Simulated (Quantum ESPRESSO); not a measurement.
# NaF (Fm-3m): a volume series of phonon spectra, part 3 of 8

Aim: how the vibrations of NaF shift with volume, and the expansion that follows.

Measurements to reproduce:
- volume expansion coefficient 95.1 1e-6/K and heat capacity C_P per formula unit 46.9 J/mol/K near room temperature (given in “High-Throughput Prediction of Finite-Temperature Properties using the Quasi-Harmonic Approximation”, 2016, arXiv:1603.06924)
- volume expansion coefficient 102.6 1e-6/K near room temperature (given in “Descriptors for thermal expansion in solids”, 2017, arXiv:1701.03966)

Quantum ESPRESSO 7.5; DFT LDA, scalar-relativistic, plane waves, GBRV ultrasoft pseudopotentials.

So far. Step 2 (Probe on a coarse mesh): The start is under -3.9 GPa at this level and looks like an insulator or semiconductor on this mesh. Step 3 (Finding the static equilibrium): After the last step pw.x solved the final cell once more on a basis chosen for it, which moves the energy without moving the atoms.

## (4) Self-consistent run

A tight ground state at this cell gives the energy of this member; its pressure is the stress at this cutoff, which can carry an offset from the finite basis.

scf.in reads:

```
&CONTROL
  calculation = 'scf'
  prefix      = 'x'
  outdir      = './tmp'
  pseudo_dir  = './pseudo'
  tprnfor     = .true.
  tstress     = .true.
/
&SYSTEM
  ibrav       = 0
  nat         = 2
  ntyp        = 2
  ecutwfc     = 45.0
  ecutrho     = 270.0
  occupations = 'fixed'
  nbnd        = 10
/
&ELECTRONS
  conv_thr         = 1.0d-12
  mixing_beta      = 0.7
  electron_maxstep = 100
/
ATOMIC_SPECIES
 Na     22.9898  Na.upf
 F      18.9984  F.upf
CELL_PARAMETERS angstrom
     0.000000000    2.261497547    2.261497547
     2.261497547    0.000000000    2.261497547
     2.261497547    2.261497547    0.000000000
ATOMIC_POSITIONS crystal
 Na     0.000000000   0.000000000   0.000000000
 F      0.500000000   0.500000000   0.500000000
K_POINTS automatic
 8 8 8 0 0 0
```

The run is started by

```bash
OMP_NUM_THREADS=1 mpirun -n 8 pw.x -nk 8 -in scf.in > scf.out
```

Output:

```text
[banner, memory and clock lines left out]
Program PWSCF v.7.5

     Message from routine setup:
     using ibrav=0 with symmetry is DISCOURAGED, use correct ibrav instead

     G-vector sticks info

     bravais-lattice index     =            0
     lattice parameter (alat)  =       6.0438  a.u.
     unit-cell volume          =     156.1043 (a.u.)^3
     number of atoms/cell      =            2
     number of atomic types    =            2
     number of electrons       =        16.00
     number of Kohn-Sham states=           10
     kinetic-energy cutoff     =      45.0000  Ry
     charge density cutoff     =     270.0000  Ry
     scf convergence threshold =      1.0E-12
     mixing beta               =       0.7000
     number of iterations used =            8  plain     mixing
     Exchange-correlation=  SLA  PZ   NOGX NOGC
                           (   1   1   0   0   0   0   0)

     celldm(1)=   6.043799  celldm(2)=   0.000000  celldm(3)=   0.000000
     celldm(4)=   0.000000  celldm(5)=   0.000000  celldm(6)=   0.000000

     crystal axes: (cart. coord. in units of alat)
               a(1) = (   0.000000   0.707107   0.707107 )
               a(2) = (   0.707107   0.000000   0.707107 )
               a(3) = (   0.707107   0.707107   0.000000 )

     reciprocal axes: (cart. coord. in units 2 pi/alat)
               b(1) = ( -0.707107  0.707107  0.707107 )
               b(2) = (  0.707107 -0.707107  0.707107 )
               b(3) = (  0.707107  0.707107 -0.707107 )

     PseudoPot. # 1 for Na read from file:
     ./pseudo/Na.upf
     Pseudo is Ultrasoft, Zval =  9.0
     Using radial grid of  819 points,  5 beta functions with:
                l(1) =   0
                l(2) =   0
                l(3) =   1
                l(4) =   1
                l(5) =   2
     Q(r) pseudized with  8 coefficients,  rinner =    1.250   1.250   1.250
                                                       1.250   1.250

     PseudoPot. # 2 for F  read from file:
     ./pseudo/F.upf
     Pseudo is Ultrasoft, Zval =  7.0
     Using radial grid of  799 points,  4 beta functions with:
                l(1) =   0
                l(2) =   0
                l(3) =   1
                l(4) =   1
     Q(r) pseudized with  8 coefficients,  rinner =    0.950   0.950   0.950

     atomic species   valence    mass     pseudopotential
     Na                9.00    22.98980     Na( 1.00)
     F                 7.00    18.99840     F ( 1.00)

     48 Sym. Ops., with inversion, found

   Cartesian axes

     site n.     atom                  positions (alat units)
         1        Na     tau(   1) = (   0.0000000   0.0000000   0.0000000  )
         2        F      tau(   2) = (   0.7071068   0.7071068   0.7071068  )

     number of k points=    29
                       cart. coord. in units 2pi/alat
        k(    1) = (   0.0000000   0.0000000   0.0000000), wk =   0.0039062
        k(    2) = (   0.0883883   0.0883883  -0.0883883), wk =   0.0312500
        k(    3) = (   0.1767767   0.1767767  -0.1767767), wk =   0.0312500
        k(    4) = (   0.2651650   0.2651650  -0.2651650), wk =   0.0312500
        k(    5) = (  -0.3535534  -0.3535534   0.3535534), wk =   0.0156250
        k(    6) = (   0.1767767   0.0000000   0.0000000), wk =   0.0234375
        k(    7) = (   0.2651650   0.0883883  -0.0883883), wk =   0.0937500
        k(    8) = (   0.3535534   0.1767767  -0.1767767), wk =   0.0937500
        k(    9) = (  -0.2651650  -0.4419417   0.4419417), wk =   0.0937500
        k(   10) = (  -0.1767767  -0.3535534   0.3535534), wk =   0.0937500
        k(   11) = (  -0.0883883  -0.2651650   0.2651650), wk =   0.0937500
        k(   12) = (   0.0000000  -0.1767767   0.1767767), wk =   0.0468750
        k(   13) = (   0.3535534   0.0000000   0.0000000), wk =   0.0234375
        k(   14) = (   0.4419417   0.0883883  -0.0883883), wk =   0.0937500
        k(   15) = (  -0.1767767  -0.5303301   0.5303301), wk =   0.0937500
        k(   16) = (  -0.0883883  -0.4419417   0.4419417), wk =   0.0937500
[...]
k(   22) = (   0.3535534   0.1767767   0.0000000), wk =   0.0937500
        k(   23) = (  -0.2651650  -0.4419417   0.6187184), wk =   0.1875000
        k(   24) = (  -0.1767767  -0.3535534   0.5303301), wk =   0.0937500
        k(   25) = (  -0.1767767  -0.5303301   0.7071068), wk =   0.0937500
        k(   26) = (  -0.0883883  -0.4419417   0.6187184), wk =   0.1875000
        k(   27) = (   0.0000000  -0.3535534   0.5303301), wk =   0.0937500
        k(   28) = (  -0.7071068   0.1767767  -0.0000000), wk =   0.0468750
        k(   29) = (  -0.7071068   0.3535534   0.0000000), wk =   0.0234375

     Dense  grid:    11647 G-vectors     FFT dimensions: (  32,  32,  32)

     Smooth grid:     6375 G-vectors     FFT dimensions: (  25,  25,  25)

     Initial potential from superposition of free atoms

     starting charge      15.9945, renormalised to      16.0000
     Starting wfcs are    9 randomized atomic wfcs +    1 random wfcs

     per-process dynamical memory:    14.1 Mb

     Self-consistent Calculation

     iteration #  1     ecut=    45.00 Ry     beta= 0.70
     Davidson diagonalization with overlap
     ethr =  1.00E-02,  avg # of iterations =  4.5

     total energy              =    -143.84680730 Ry
     estimated scf accuracy    <       0.19059466 Ry

     iteration #  2     ecut=    45.00 Ry     beta= 0.70
     Davidson diagonalization with overlap
     ethr =  1.19E-03,  avg # of iterations =  2.0

     total energy              =    -143.88846941 Ry
     estimated scf accuracy    <       0.21224690 Ry

     iteration #  3     ecut=    45.00 Ry     beta= 0.70
     Davidson diagonalization with overlap
     ethr =  1.19E-03,  avg # of iterations =  2.0

     total energy              =    -143.93132475 Ry
     estimated scf accuracy    <       0.00120850 Ry

     iteration #  4     ecut=    45.00 Ry     beta= 0.70
     Davidson diagonalization with overlap
     ethr =  7.55E-06,  avg # of iterations =  2.5

     total energy              =    -143.93149752 Ry
     estimated scf accuracy    <       0.00003545 Ry

     iteration #  5     ecut=    45.00 Ry     beta= 0.70
     Davidson diagonalization with overlap
     ethr =  2.22E-07,  avg # of iterations =  2.0

     total energy              =    -143.93150241 Ry
     estimated scf accuracy    <       0.00000171 Ry

     iteration #  6     ecut=    45.00 Ry     beta= 0.70
     Davidson diagonalization with overlap
     ethr =  1.07E-08,  avg # of iterations =  2.0

     total energy              =    -143.93150260 Ry
     estimated scf accuracy    <       0.00000029 Ry

     iteration #  7     ecut=    45.00 Ry     beta= 0.70
     Davidson diagonalization with overlap
     ethr =  1.80E-09,  avg # of iterations =  1.3

     total energy              =    -143.93150262 Ry
     estimated scf accuracy    <          4.5E-09 Ry

     iteration #  8     ecut=    45.00 Ry     beta= 0.70
     Davidson diagonalization with overlap
     ethr =  2.83E-11,  avg # of iterations =  2.0

     total energy              =    -143.93150262 Ry
     estimated scf accuracy    <          6.4E-11 Ry

     iteration #  9     ecut=    45.00 Ry     beta= 0.70
     Davidson diagonalization with overlap
     ethr =  4.01E-13,  avg # of iterations =  1.8

     total energy              =    -143.93150262 Ry
     estimated scf accuracy    <          5.7E-11 Ry

     iteration # 10     ecut=    45.00 Ry     beta= 0.70
     Davidson diagonalization with overlap
     ethr =  3.56E-13,  avg # of iterations =  2.0

     total energy              =    -143.93150262 Ry
     estimated scf accuracy    <          4.9E-12 Ry

     iteration # 11     ecut=    45.00 Ry     beta= 0.70
     Davidson diagonalization with overlap
     ethr =  1.00E-13,  avg # of iterations =  1.0

     End of self-consistent calculation

          k = 0.0000 0.0000 0.0000 (   821 PWs)   bands (ev):

   -45.2382 -18.0058 -17.6851 -17.6851 -17.6851   0.9061   0.9061   0.9061
     7.2452  19.9406

          k = 0.0884 0.0884-0.0884 (   803 PWs)   bands (ev):

   -45.2351 -18.2369 -17.6874 -17.6874 -17.4295   0.5618   0.8589   0.8589
     7.8282  18.1869

          k = 0.1768 0.1768-0.1768 (   806 PWs)   bands (ev):

   -45.2278 -18.5089 -17.6929 -17.6929 -17.0971  -0.1328   0.7468   0.7468
     9.2016  16.0957

          k = 0.2652 0.2652-0.2652 (   796 PWs)   bands (ev):

   -45.2205 -18.6883 -17.6984 -17.6984 -16.8556  -0.7125   0.6371   0.6371
    10.7696  14.4957

          k =-0.3536-0.3536 0.3536 (   796 PWs)   bands (ev):

   -45.2175 -18.7503 -17.7006 -17.7006 -16.7673  -0.9308   0.5923   0.5923
    11.7308  13.6151

          k = 0.1768 0.0000 0.0000 (   805 PWs)   bands (ev):

   -45.2342 -18.2533 -17.6955 -17.6955 -17.3944   0.5008   0.8305   0.8305
     8.0104  17.9465

          k = 0.2652 0.0884-0.0884 (   804 PWs)   bands (ev):

   -45.2283 -18.4254 -17.7052 -17.7009 -17.1783   0.0104   0.7226   0.7335
     9.1010  16.3890

          k = 0.3536 0.1768-0.1768 (   788 PWs)   bands (ev):

   -45.2210 -18.5875 -17.7107 -17.7091 -16.9629  -0.5103   0.5698   0.6263
    10.6161  14.9214

          k =-0.2652-0.4419 0.4419 (   796 PWs)   bands (ev):

   -45.2166 -18.6730 -17.7209 -17.7089 -16.8408  -0.7944   0.4597   0.5700
    11.9589  13.8028

          k =-0.1768-0.3536 0.3536 (   799 PWs)   bands (ev):

   -45.2176 -18.6642 -17.7281 -17.7009 -16.8531  -0.7340   0.4570   0.5961
    11.5769  14.1521

          k =-0.0884-0.2652 0.2652 (   800 PWs)   bands (ev):

   -45.2234 -18.5636 -17.7238 -17.6912 -16.9978  -0.3558   0.5685   0.6909
    10.0880  15.4236

          k = 0.0000-0.1768 0.1768 (   811 PWs)   bands (ev):

   -45.2307 -18.3955 -17.7069 -17.6856 -17.2276   0.1758   0.7396   0.8004
     8.6582  16.9127

          k = 0.3536 0.0000 0.0000 (   817 PWs)   bands (ev):

   -45.2246 -18.3765 -17.7209 -17.7209 -17.2018  -0.1469   0.6602   0.6602
     9.7985  15.7764

          k = 0.4419 0.0884-0.0884 (   800 PWs)   bands (ev):

   -45.2188 -18.3968 -17.7370 -17.7307 -17.1524  -0.4011   0.4983   0.5712
    11.0763  14.8920

          k =-0.1768-0.5303 0.5303 (   797 PWs)   bands (ev):

   -45.2144 -18.4545 -17.7689 -17.7290 -17.0500  -0.5209   0.2393   0.5173
    12.5382  14.1219

          k =-0.0884-0.4419 0.4419 (   791 PWs)   bands (ev):

   -45.2139 -18.5174 -17.7885 -17.7167 -16.9617  -0.5003   0.0870   0.5286
[...]
k = 0.0000-0.3536 0.3536 (   792 PWs)   bands (ev):

[...]
k = 0.5303-0.0000 0.0000 (   801 PWs)   bands (ev):

[...]
k =-0.0884-0.6187 0.6187 (   786 PWs)   bands (ev):

[...]
k = 0.0000-0.5303 0.5303 (   798 PWs)   bands (ev):

[...]
k =-0.7071 0.0000 0.0000 (   790 PWs)   bands (ev):

[...]
k = 0.3536 0.1768 0.0000 (   800 PWs)   bands (ev):

   -45.2225 -18.4865 -17.7348 -17.7040 -17.0704  -0.2931   0.5344   0.6497
    10.2612  15.4369

          k =-0.2652-0.4419 0.6187 (   794 PWs)   bands (ev):

   -45.2167 -18.5360 -17.7551 -17.7169 -16.9737  -0.5239   0.3224   0.5474
    11.7360  14.5279

          k =-0.1768-0.3536 0.5303 (   802 PWs)   bands (ev):

   -45.2143 -18.5540 -17.7593 -17.7266 -16.9361  -0.6053   0.2297   0.5032
    12.7684  13.8105

          k =-0.1768-0.5303 0.7071 (   793 PWs)   bands (ev):

   -45.2144 -18.3316 -17.7630 -17.7580 -17.1761  -0.4541   0.3474   0.4510
    12.3596  14.4136

          k =-0.0884-0.4419 0.6187 (   788 PWs)   bands (ev):

   -45.2120 -18.3350 -17.8094 -17.7646 -17.1147  -0.3452   0.0542   0.3927
    13.6275  14.0550

          k = 0.0000-0.3536 0.5303 (   788 PWs)   bands (ev):

   -45.2130 -18.4279 -17.8029 -17.7431 -17.0302  -0.3448  -0.0003   0.4434
    13.0472  14.3547

          k =-0.7071 0.1768-0.0000 (   786 PWs)   bands (ev):

   -45.2112 -18.1104 -17.8602 -17.7747 -17.3129  -0.4268   0.2748   0.3399
    14.0565  14.2464

          k =-0.7071 0.3536 0.0000 (   792 PWs)   bands (ev):

   -45.2111 -18.2629 -17.8173 -17.8173 -17.1352  -0.0984  -0.0984   0.2361
    14.1810  14.1810

     highest occupied, lowest unoccupied level (ev):     0.9061    7.2452

!    total energy              =    -143.93150262 Ry
     estimated scf accuracy    <          4.0E-13 Ry

     The total energy is the sum of the following terms:
     one-electron contribution =     -83.29705518 Ry
     hartree contribution      =      48.43098511 Ry
     xc contribution           =     -23.26698085 Ry
     ewald contribution        =     -85.79845170 Ry

     convergence has been achieved in  11 iterations

     Forces acting on atoms (cartesian axes, Ry/au):

     atom    1 type  1   force =    -0.00000000    0.00000000    0.00000000
     atom    2 type  2   force =     0.00000000   -0.00000000   -0.00000000

     Total force =     0.000000     Total SCF correction =     0.000000

     Computing stress (Cartesian axis) and pressure

          total   stress  (Ry/bohr**3)                   (kbar)     P=       -0.04
  -0.00000027   0.00000000   0.00000000           -0.04        0.00        0.00
   0.00000000  -0.00000027   0.00000000            0.00       -0.04        0.00
   0.00000000   0.00000000  -0.00000027            0.00        0.00       -0.04

     XML data file, charge density, pseudopotentials, collected wavefunctions
```

Run time: 1.3 s. Hardware: 8 MPI ranks of AMD EPYC 9R45, shared host; 9.1 s of CPU time.

Numbers from this step:

* pressure: -0.004 GPa

On a basis chosen for the relaxed cell the pressure is -0.004 GPa, small enough for phonons.

(Continued in part 4 of 8.)

[Logs are printed without paths, hosts, clocks, repeated set-up lines and the standing remarks that a program may print on its own settings, such as how far it seeks lower states.]

[Hosts, paths, dates, database ids (printed as entryN), source tags and the programs' standing remarks are cut or masked in the printed files.]

[A step with changed settings may run another functional than the one named; its input shows which.]

[Of the runs on displaced cells, only some may be shown.]
